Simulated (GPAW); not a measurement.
An input for GPAW 26.7.0 (Ga2O3 (R-3c)):

```python
import json
import numpy as np
from gpaw.mpi import world
from gpaw.response.g0w0 import G0W0

gw = G0W0('full.gpw',
    filename='gw',
    kpts=[0, 2],
    bands=(22, 26),
    ecut=80,
    nbands=157,
    integrate_gamma='WS',
    ppa=True)
gw.calculate()
res = {mode: {k: v for k, v in r.items() if k != 'sigma_eskwn'}
       for mode, r in gw.all_results.items()}

if world.rank == 0:
    with open('result.json', 'w') as f:
        json.dump(res, f, default=lambda x: x.tolist())
```

```sh
mpirun -n 8 gpaw python run.py
```

The stored states that it reads are on a 4×4×4 mesh. It takes space group R-3c (No. 167, trigonal). The conventional cell has a = 4.997 Å, b = 4.997 Å, c = 13.451 Å, α = 90.00°, β = 90.00°, γ = 120.00°. Nearest to Ga lie 6 O at 1.93 to 2.08 Å. O has 4 Ga at 1.93 to 2.08 Å nearest. Farther neighbours and most contacts between anions are not listed.

How long will it take on 8 MPI ranks of AMD EPYC 7571, shared host, and how much memory?

It took 5.8 min; on shared hardware allow 2.9 min to 12 min. Peak host memory was 3.2 GiB.

The screening grows as filled bands × empty bands × pairs of k points, times the square of the screening basis for the matrix.

[Paths, hosts, dates, memory and timing lines, banners, echoed tables and standing remarks are left out of the program output.]

[Logs are printed without paths, hosts, clocks, repeated set-up lines and the standing remarks that a program may print on its own settings, such as how far it seeks lower states.]

[Runs of the session that timed out or met a known fault of the program may be left out.]

[Hosts, paths, dates, database ids (printed as entryN), source tags and the programs' standing remarks are cut or masked in the printed files.]
